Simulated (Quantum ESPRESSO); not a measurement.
# Near-edge structure at the Dy L₃ edge of DyZn (P4/mmm), part 3 of 3

What does one-electron theory with a core hole give for the Dy L₃ edge of DyZn (P4/mmm)?

Quantum ESPRESSO 7.5; X-ray absorption near-edge structure, plane-wave PAW LDA, one-electron final states by a Lanczos continued fraction.

So far. Step 3 (Spectrum without a core hole, Dy atom 1): Main maxima below 30 eV (height): 6.0 eV (1.39) and 19.1 eV (0.81). At an L edge the dipole rule selects empty d (and weakly s) states on the absorber, and the strong line at the onset measures the empty part of its d band. Step 7 (Spectrum with XCH, Dy atom 1): Main maxima below 30 eV (height): 2.5 eV (1.51) and 18.6 eV (0.77). 

### Step 9. Supercell with FCH, Dy atom 1

Level of this step: plane-wave PAW DFT, LDA, scalar-relativistic, self-consistent field (Quantum ESPRESSO).

The holes are 6.2 Å apart. The excited electron is left out and a uniform background balances the charge.

Changed against the first core-hole run: core hole to FCH.

scf.in

```
&control
   calculation='scf', prefix='x', pseudo_dir='../pp', outdir='tmp', tprnfor=.true.
/
&system
   ibrav=0, nat=8, ntyp=3, nbnd=57
   ecutwfc=44, ecutrho=310
   occupations='smearing', smearing='mv', degauss=0.015
   tot_charge=1
/
&electrons
   conv_thr=8.0e-08, electron_maxstep=120
   mixing_beta=0.5
/
ATOMIC_SPECIES
Dy0 1.0 Dy.lda-spdn-kjpaw-2pch.UPF
Dy 1.0 Dy.lda-spdn-kjpaw.UPF
Zn 1.0 Zn.lda-dn-kjpaw.UPF
CELL_PARAMETERS angstrom
  -3.56800000 -3.56800000 -3.54500000
  3.56800000 3.56800000 -3.54500000
  3.56800000 -3.56800000 -3.54500000
ATOMIC_POSITIONS crystal
Dy0  0.00000000 0.00000000 0.00000000
Dy   0.50000000 0.50000000 0.00000000
Dy   0.50000000 0.00000000 0.50000000
Dy   0.00000000 0.50000000 0.50000000
Zn   0.50000000 0.00000000 0.00000000
Zn   0.00000000 0.50000000 0.00000000
Zn   0.00000000 0.00000000 0.50000000
Zn   0.50000000 0.50000000 0.50000000
K_POINTS automatic
5 5 5 0 0 0
```

Launch:

```sh
> OMP_NUM_THREADS=1 mpirun --oversubscribe --bind-to none -np 4 pw.x -nk 4 -in scf.in > scf.out
```

Output:

```text
     [... banner and references ...]
[banner, memory and clock lines left out]
using ibrav=0 with symmetry is DISCOURAGED, use correct ibrav instead

     G-vector sticks info

     bravais-lattice index     =            0
     lattice parameter (alat)  =      11.6534  a.u.
     unit-cell volume          =    1218.2110 (a.u.)^3
     number of atoms/cell      =            8
     number of atomic types    =            3
     number of electrons       =        92.00
     number of Kohn-Sham states=           57
     kinetic-energy cutoff     =      44.0000  Ry
     charge density cutoff     =     310.0000  Ry
     scf convergence threshold =      8.0E-08
     mixing beta               =       0.5000
     number of iterations used =            8  plain     mixing
     Exchange-correlation= SLA  PZ   NOGX NOGC
                           (   1   1   0   0   0   0   0)

     celldm(1)=  11.653387  celldm(2)=   0.000000  celldm(3)=   0.000000
     celldm(4)=   0.000000  celldm(5)=   0.000000  celldm(6)=   0.000000

     crystal axes: (cart. coord. in units of alat)
               a(1) = (  -0.578591  -0.578591  -0.574861 )
               a(2) = (   0.578591   0.578591  -0.574861 )
               a(3) = (   0.578591  -0.578591  -0.574861 )

     reciprocal axes: (cart. coord. in units 2 pi/alat)
               b(1) = ( -0.864169 -0.000000 -0.869775 )
               b(2) = (  0.000000  0.864169 -0.869775 )
               b(3) = (  0.864169 -0.864169  0.000000 )

     PseudoPot. #1 for Dy:     Pseudo is Projector augmented-wave + core cor, Zval = 12.0

     PseudoPot. #2 for Dy:     Pseudo is Projector augmented-wave + core cor, Zval = 11.0

[...]
ethr =  1.16E-10,  avg # of iterations =  5.5

     End of self-consistent calculation

          k = 0.0000 0.0000 0.0000 (  6019 PWs)   bands (ev):

   -41.3410 -36.9085 -36.8823 -36.8807 -16.0969 -16.0969 -16.0957 -12.8807
   -12.8660 -12.8660 -12.6334 -12.6334 -12.6295 -12.5143 -12.5143 -12.5084
     3.4393   3.5676   3.5681   3.5900   3.6191   3.6199   3.6674   3.6704
     3.6704   3.7066   3.7094   3.7094   3.7218   3.7253   3.7253   3.8080
     3.8117   3.8117   3.9538   3.9566   3.9566   6.5620   6.5939   6.5939
    10.2155  10.2309  10.5686  10.6014  10.6014  10.6189  10.6349  10.6351
    10.7204  10.7204  10.7539  12.8259  12.8298  12.8298  13.6670  13.6740
    13.6740

     [... bands of 17 further k-points ...]

     the Fermi energy is    10.5689 ev

!    total energy              =   -3238.32271448 Ry
     total all-electron energy =   -110954.366842 Ry
     estimated scf accuracy    <       0.00000003 Ry
     smearing contrib. (-TS)   =      -0.00464139 Ry
     internal energy E=F+TS    =   -3238.31807309 Ry

     The total energy is F=E-TS. E is the sum of the following terms:
     one-electron contribution =    -331.04958412 Ry
     hartree contribution      =     249.40981567 Ry
     xc contribution           =    -427.89295059 Ry
     ewald contribution        =    -585.29270261 Ry
     one-center paw contrib.   =   -2143.49265144 Ry

     convergence has been achieved in  10 iterations

     Forces acting on atoms (cartesian axes, Ry/au):

     atom    1 type  1   force =     0.00000000    0.00000000   -0.00000000
     atom    2 type  2   force =     0.00000000    0.00000000    0.00000000
     atom    3 type  2   force =    -0.00000000   -0.00000000    0.00000000
[...]
atom    7 type  3   force =    -0.00000000    0.00000000   -0.00000000
     atom    8 type  3   force =    -0.00000000    0.00000000   -0.00000000

     Total force =     0.000000     Total SCF correction =     0.000000

     XML data file, charge density, pseudopotentials, collected wavefunctions
```

Run time: 24 s. Hardware: 4 MPI ranks of AMD EPYC 9R45, shared host; peak memory 0.25 GiB; 94 s of CPU time.

Energy with the hole: -1509611.066 eV, cores included.

### Step 10. Spectrum with FCH, Dy atom 1

Changed against the first core-hole run: core hole to FCH.

xspectra.in

```
&input_xspectra
   calculation='xanes_dipole', edge='L3'
   prefix='x', outdir='tmp', xiabs=1, xe0=10.5689
   xonly_plot=.false., x_save_file='xanes.sav'
   xniter=3000, xcheck_conv=20, xerror=0.005
   xcoordcrys=.false., xepsilon(1)=1, xepsilon(2)=0, xepsilon(3)=0
/
&plot
   xnepoint=501, xemin=-10, xemax=70, terminator=.true., cut_occ_states=.true.
   xgamma=0.4
/
&pseudos
   filecore='../Dy.wfc'
/
&cut_occ
   cut_desmooth=0.1, cut_stepl=0.05, cut_stepu=0.05, cut_ierror=1e-5
/
5 5 5 0 0 0
```

Launch:

```sh
> OMP_NUM_THREADS=1 mpirun --oversubscribe --bind-to none -np 4 xspectra.x -nk 4 -in xspectra.in > xspectra.out
```

Output:

```text
     [... banner and references ...]
Reading input_file

     calculation: xanes_dipole

     xepsilon  [cartesian coordinates]:   1.000000   0.000000   0.000000

     xonly_plot: FALSE
        => complete calculation: Lanczos + spectrum plot

     filecore (core-wavefunction file): ../Dy.wfc

     main plot parameters:
        cut_occ_states: TRUE
        gamma_mode:  constant
        -> using xgamma [eV]:  0.40
        xemin [eV]: -10.00
        xemax [eV]:  70.00
        xnepoint:  501
        xe0 [eV]:  10.568900 (energy zero read in input file)

[...]
Results of STEP 1 successfully written in x_save_file
     x_save_file name:
     ->  xanes.sav
     x_save_file version:  2

     ... End STEP 1 ...

     ... Begin STEP 2 ...

     The spectrum is calculated using the following parameters:
        xe0 [eV]:   10.5689
        the occupied states are elimintate from the spectrum
        xemin [eV]: -10.00
        xemax [eV]:  70.00
        xnepoint:  501
        constant broadening parameter [eV]:    0.400
        Core level energy [eV]:  -7790.
         (from electron binding energy of neutral atoms in X-ray data booklet)

     Cross-section successfully written in xanes.dat

     ... End STEP 2 ...

                                END JOB XSpectra
```

Wall time 5.3 min (4 MPI ranks); peak memory 0.18 GiB; 21 min of CPU time.

| E (eV) | first run | this run |
| --- | --- | --- |
| -2.0 | 0.46 | 0.46 |
| -1.0 | 0.68 | 0.69 |
| 0.0 | 1.00 | 1.01 |
| 1.0 | 1.32 | 1.33 |
| 2.0 | 1.50 | 1.51 |
| 3.0 | 1.49 | 1.51 |
| 4.0 | 1.42 | 1.43 |
| 5.0 | 1.39 | 1.39 |
| 6.0 | 1.33 | 1.33 |
| 7.0 | 1.21 | 1.21 |
| 8.0 | 1.11 | 1.10 |
| 9.0 | 1.01 | 1.00 |
| 10.0 | 0.90 | 0.90 |
| 11.0 | 0.80 | 0.80 |
| 12.0 | 0.72 | 0.72 |
| 13.0 | 0.67 | 0.67 |
| 14.0 | 0.65 | 0.64 |
| 15.0 | 0.66 | 0.65 |
| 16.0 | 0.68 | 0.68 |
| 17.0 | 0.72 | 0.71 |
| 18.0 | 0.76 | 0.75 |
| 19.0 | 0.77 | 0.76 |
| 20.0 | 0.74 | 0.74 |
| 21.0 | 0.72 | 0.72 |
| 22.0 | 0.70 | 0.70 |
| 23.0 | 0.70 | 0.70 |
| 24.0 | 0.71 | 0.71 |
| 25.0 | 0.72 | 0.72 |
| 26.0 | 0.72 | 0.71 |
| 27.0 | 0.71 | 0.71 |
| 28.0 | 0.71 | 0.70 |
| 29.0 | 0.70 | 0.70 |
| 30.0 | 0.70 | 0.70 |
| 31.0 | 0.71 | 0.71 |
| 32.0 | 0.72 | 0.71 |

The scaled spectrum changes by 1 % r.m.s. The highest intensity below 24 eV stays at 2.5 eV.

The photon energy of the zero moves by -0.01 eV.

### Step 11. Reference energy of the supercell

The cutoff changes for the next run, so it gets a reference energy of its own.

Edit scf.in of step 9 so:

```diff
@@ -4,6 +4,5 @@
 &system
-   ibrav=0, nat=8, ntyp=3, nbnd=57
-   ecutwfc=44, ecutrho=310
+   ibrav=0, nat=8, ntyp=2, nbnd=57
+   ecutwfc=20, ecutrho=120
    occupations='smearing', smearing='mv', degauss=0.015
-   tot_charge=1
 /
@@ -14,3 +13,2 @@
 ATOMIC_SPECIES
-Dy0 1.0 Dy.lda-spdn-kjpaw-2pch.UPF
 Dy 1.0 Dy.lda-spdn-kjpaw.UPF
@@ -22,3 +20,3 @@
 ATOMIC_POSITIONS crystal
-Dy0  0.00000000 0.00000000 0.00000000
+Dy   0.00000000 0.00000000 0.00000000
 Dy   0.50000000 0.50000000 0.00000000
```

Launch:

```sh
> OMP_NUM_THREADS=1 mpirun --oversubscribe --bind-to none -np 4 pw.x -nk 4 -in scf.in > scf.out
```

Output:

```text
     [... banner and references ...]
[banner, memory and clock lines left out]
Found identity + ( -0.5000 -0.5000  0.0000) symmetry
     This is a supercell, fractional translations are disabled
     using ibrav=0 with symmetry is DISCOURAGED, use correct ibrav instead

     G-vector sticks info

     bravais-lattice index     =            0
     lattice parameter (alat)  =      11.6534  a.u.
     unit-cell volume          =    1218.2110 (a.u.)^3
[...]
atom    1 type  1   force =     0.00000000    0.00000000   -0.00000000
     atom    2 type  1   force =    -0.00000000    0.00000000   -0.00000000
     atom    3 type  1   force =     0.00000000   -0.00000000   -0.00000000
[...]
atom    7 type  2   force =    -0.00000000    0.00000000    0.00000000
     atom    8 type  2   force =    -0.00000000   -0.00000000    0.00000000

     Total force =     0.000000     Total SCF correction =     0.000000

     XML data file, charge density, pseudopotentials, collected wavefunctions
[key lines of the parts left out:]
!    total energy              =   -3231.27063119 Ry
the Fermi energy is    10.5566 ev
convergence has been achieved in  12 iterations
```

Run time: 7.8 s. Hardware: 4 MPI ranks; peak memory 0.1 GiB; 31 s of CPU time.

The run finished; it serves as a test, and its numbers are not taken as the result.

### Step 12. Supercell with XCH, Dy atom 1

Another set-up is tried: cutoff (Ry) to 20 and density cutoff (Ry) to 120.

Edit scf.in of step 11 so:

```diff
@@ -4,3 +4,3 @@
 &system
-   ibrav=0, nat=8, ntyp=2, nbnd=57
+   ibrav=0, nat=8, ntyp=3, nbnd=58
    ecutwfc=20, ecutrho=120
@@ -13,2 +13,3 @@
 ATOMIC_SPECIES
+Dy0 1.0 Dy.lda-spdn-kjpaw-2pch.UPF
 Dy 1.0 Dy.lda-spdn-kjpaw.UPF
@@ -20,3 +21,3 @@
 ATOMIC_POSITIONS crystal
-Dy   0.00000000 0.00000000 0.00000000
+Dy0  0.00000000 0.00000000 0.00000000
 Dy   0.50000000 0.50000000 0.00000000
```

Output:

```text
     [... banner and references ...]
[banner, memory and clock lines left out]
using ibrav=0 with symmetry is DISCOURAGED, use correct ibrav instead

     G-vector sticks info

     bravais-lattice index     =            0
     lattice parameter (alat)  =      11.6534  a.u.
     unit-cell volume          =    1218.2110 (a.u.)^3
     number of atoms/cell      =            8
     number of atomic types    =            3
[...]
atom    1 type  1   force =     0.00000000   -0.00000000    0.00000000
     atom    2 type  2   force =     0.00000000    0.00000000    0.00000000
     atom    3 type  2   force =     0.00000000    0.00000000   -0.00000000
[...]
atom    7 type  3   force =     0.00000000   -0.00000000   -0.00000000
     atom    8 type  3   force =     0.00000000    0.00000000   -0.00000000

     Total force =     0.000000     Total SCF correction =     0.000000

     XML data file, charge density, pseudopotentials, collected wavefunctions
[key lines of the parts left out:]
!    total energy              =   -3229.13047664 Ry
the Fermi energy is    10.5688 ev
convergence has been achieved in  12 iterations
```

It took 7.8 s on 4 MPI ranks; peak memory 0.11 GiB; 30 s of CPU time.

The run finished. A setting was moved off its sound value on purpose, so it serves as a test and not as the result.

The fault put into the input: the cutoffs are far too low for these potentials.

### Step 13. Spectrum with XCH, Dy atom 1

This attempt departs from the first core-hole run: cutoff (Ry) to 20 and density cutoff (Ry) to 120.

Edit xspectra.in of step 10 so:

```diff
@@ -2,3 +2,3 @@
    calculation='xanes_dipole', edge='L3'
-   prefix='x', outdir='tmp', xiabs=1, xe0=10.5689
+   prefix='x', outdir='tmp', xiabs=1, xe0=10.5688
    xonly_plot=.false., x_save_file='xanes.sav'
@@ -17,2 +17,2 @@
 /
-5 5 5 0 0 0
+3 3 3 0 0 0
```

Launch:

```sh
> OMP_NUM_THREADS=1 mpirun --oversubscribe --bind-to none -np 4 xspectra.x -nk 4 -in xspectra.in > xspectra.out
```

Output:

```text
     [... banner and references ...]
Reading input_file

     calculation: xanes_dipole

     xepsilon  [cartesian coordinates]:   1.000000   0.000000   0.000000

     xonly_plot: FALSE
        => complete calculation: Lanczos + spectrum plot

     filecore (core-wavefunction file): ../Dy.wfc

     main plot parameters:
        cut_occ_states: TRUE
        gamma_mode:  constant
        -> using xgamma [eV]:  0.40
        xemin [eV]: -10.00
        xemax [eV]:  70.00
        xnepoint:  501
        xe0 [eV]:  10.568800 (energy zero read in input file)

[...]
Results of STEP 1 successfully written in x_save_file
     x_save_file name:
     ->  xanes.sav
     x_save_file version:  2

     ... End STEP 1 ...

     ... Begin STEP 2 ...

     The spectrum is calculated using the following parameters:
        xe0 [eV]:   10.5688
        the occupied states are elimintate from the spectrum
        xemin [eV]: -10.00
        xemax [eV]:  70.00
        xnepoint:  501
        constant broadening parameter [eV]:    0.400
        Core level energy [eV]:  -7790.
         (from electron binding energy of neutral atoms in X-ray data booklet)

     Cross-section successfully written in xanes.dat

     ... End STEP 2 ...

                                END JOB XSpectra
```

The job ended after 15 s (4 MPI ranks; peak memory 0.09 GiB; 57 s of CPU time).

The run finished. A setting was moved off its sound value on purpose, so it serves as a test and not as the result.

The fault put into the input: the cutoffs are far too low for these potentials.

This run also has another mesh (3×3×3 against 5×5×5), so the 2 % r.m.s. difference can't be laid on the changed setting alone. The highest intensity below 24 eV stays at 2.5 eV.

| E (eV) | first run | this run |
| --- | --- | --- |
| -2.0 | 0.46 | 0.43 |
| -0.5 | 0.83 | 0.77 |
| 1.0 | 1.32 | 1.29 |
| 2.5 | 1.51 | 1.52 |
| 4.0 | 1.42 | 1.42 |
| 5.5 | 1.37 | 1.38 |
| 7.0 | 1.21 | 1.23 |
| 8.5 | 1.06 | 1.07 |
| 10.0 | 0.90 | 0.89 |
| 11.5 | 0.76 | 0.76 |
| 13.0 | 0.67 | 0.67 |
| 14.5 | 0.65 | 0.65 |
| 16.0 | 0.68 | 0.67 |
| 17.5 | 0.74 | 0.75 |
| 19.0 | 0.77 | 0.79 |
| 20.5 | 0.73 | 0.74 |
| 22.0 | 0.70 | 0.71 |
| 23.5 | 0.71 | 0.73 |
| 25.0 | 0.72 | 0.74 |
| 26.5 | 0.71 | 0.72 |
| 28.0 | 0.71 | 0.74 |
| 29.5 | 0.70 | 0.75 |
| 31.0 | 0.71 | 0.74 |

### Step 14. With and without the hole

Both curves are counted from their own zero, so only the shift of weight within the empty states shows.

| E (eV) | no hole | XCH |
| --- | --- | --- |
| -2.0 | 0.33 | 0.46 |
| -1.0 | 0.48 | 0.68 |
| 0.0 | 0.69 | 1.00 |
| 1.0 | 0.93 | 1.32 |
| 2.0 | 1.14 | 1.50 |
| 3.0 | 1.26 | 1.49 |
| 4.0 | 1.32 | 1.42 |
| 5.0 | 1.36 | 1.39 |
| 6.0 | 1.39 | 1.33 |
| 7.0 | 1.34 | 1.21 |
| 8.0 | 1.24 | 1.11 |
| 9.0 | 1.16 | 1.01 |
| 10.0 | 1.06 | 0.90 |
| 11.0 | 0.95 | 0.80 |
| 12.0 | 0.84 | 0.72 |
| 13.0 | 0.76 | 0.67 |
| 14.0 | 0.71 | 0.65 |
| 15.0 | 0.70 | 0.66 |
| 16.0 | 0.72 | 0.68 |
| 17.0 | 0.75 | 0.72 |
| 18.0 | 0.79 | 0.76 |
| 19.0 | 0.81 | 0.77 |
| 20.0 | 0.80 | 0.74 |
| 21.0 | 0.77 | 0.72 |
| 22.0 | 0.73 | 0.70 |
| 23.0 | 0.73 | 0.70 |
| 24.0 | 0.74 | 0.71 |
| 25.0 | 0.75 | 0.72 |
| 26.0 | 0.74 | 0.72 |
| 27.0 | 0.75 | 0.71 |
| 28.0 | 0.75 | 0.71 |
| 29.0 | 0.73 | 0.70 |
| 30.0 | 0.72 | 0.70 |
| 31.0 | 0.73 | 0.71 |
| 32.0 | 0.75 | 0.72 |

With each curve scaled to its own mean, the area from −2 to 6 eV with the hole is 9.7 against 8.0, and the centre of weight from −1 to 20 eV moves by -0.7 eV: the hole pulls the absorber's empty states down.

### Step 15. Runs not followed above

These runs aren't followed: redraws of a spectrum that repeat one shown, runs with a planted fault or a state judged unsound, or a program's part that gave no sound spectrum.

| program | step | status | elapsed |
| --- | --- | --- | --- |
| Quantum ESPRESSO | no core hole, redrawn | converged | 20 s |
| Quantum ESPRESSO | spectrum with XCH, redrawn | converged | 10 s |

### Step 16. Summary of results

```json
{
 "absorber and edge": "Dy L₃, atom 1 of the ground-state input (counted from 1)",
 "surroundings": "8 Zn at 3.08 Å, 2 Dy at 3.54 Å and 4 Dy at 3.57 Å (cube and octahedron, as in bcc, site symmetry 4/mmm)",
 "highest intensity below 24 eV": "2.5 eV above the zero, height 1.51"
}
```

**Reading.** The Dy L₃ edge of atom 1, with 8 Zn at 3.08 Å, 2 Dy at 3.54 Å and 4 Dy at 3.57 Å (cube and octahedron, as in bcc, site symmetry 4/mmm), has its highest intensity of the first 24 eV at 2.5 eV above the zero, 1.5 times the mean level of the first 20 eV (Lorentzian half width 2.08 eV (not a setting of the program: the run's 0.4 eV curve was folded afterwards with a further Lorentzian)). With each curve scaled to its own mean, the area from −2 to 6 eV with the hole is 9.7 against 8.0, and the centre of weight from −1 to 20 eV moves by -0.7 eV: the hole pulls the absorber's empty states down. Changing the core hole to FCH alters the shape by 1 % r.m.s., so the result is insensitive to this choice. Only the L₃ part is meant: spin–orbit coupling of the core level isn't computed and the L₂ copy isn't added. The run has no spin polarisation, although Dy can carry a moment. Lanthanide 4f electrons are frozen in the core. The holes are only 6.2 Å apart, so the shape is probably not converged with cell size; no larger cell was run here. Lifetime broadening is put in by hand, and intensities beyond about 20 eV depend on it and on the partial waves; weight that the partial waves miss at high energy is lost. The structure is a published determination, not relaxed.

[Banner, clock and machine lines of the logs are left out without a mark of their own.]

[Logs are printed without paths, hosts, clocks, repeated set-up lines and the standing remarks that a program may print on its own settings, such as how far it seeks lower states.]

[Hosts, paths, dates, database ids (printed as entryN), source tags and the programs' standing remarks are cut or masked in the printed files.]

[Lists of maxima count a maximum above −3 eV only where it reaches 4 % of the highest in the window and stands out from its surroundings by 2 % of it (1.5 % where it reaches 55 %); shoulders and weaker maxima are passed over, and of the rest the first, up to two pre-edge ones and the few strongest are named.]
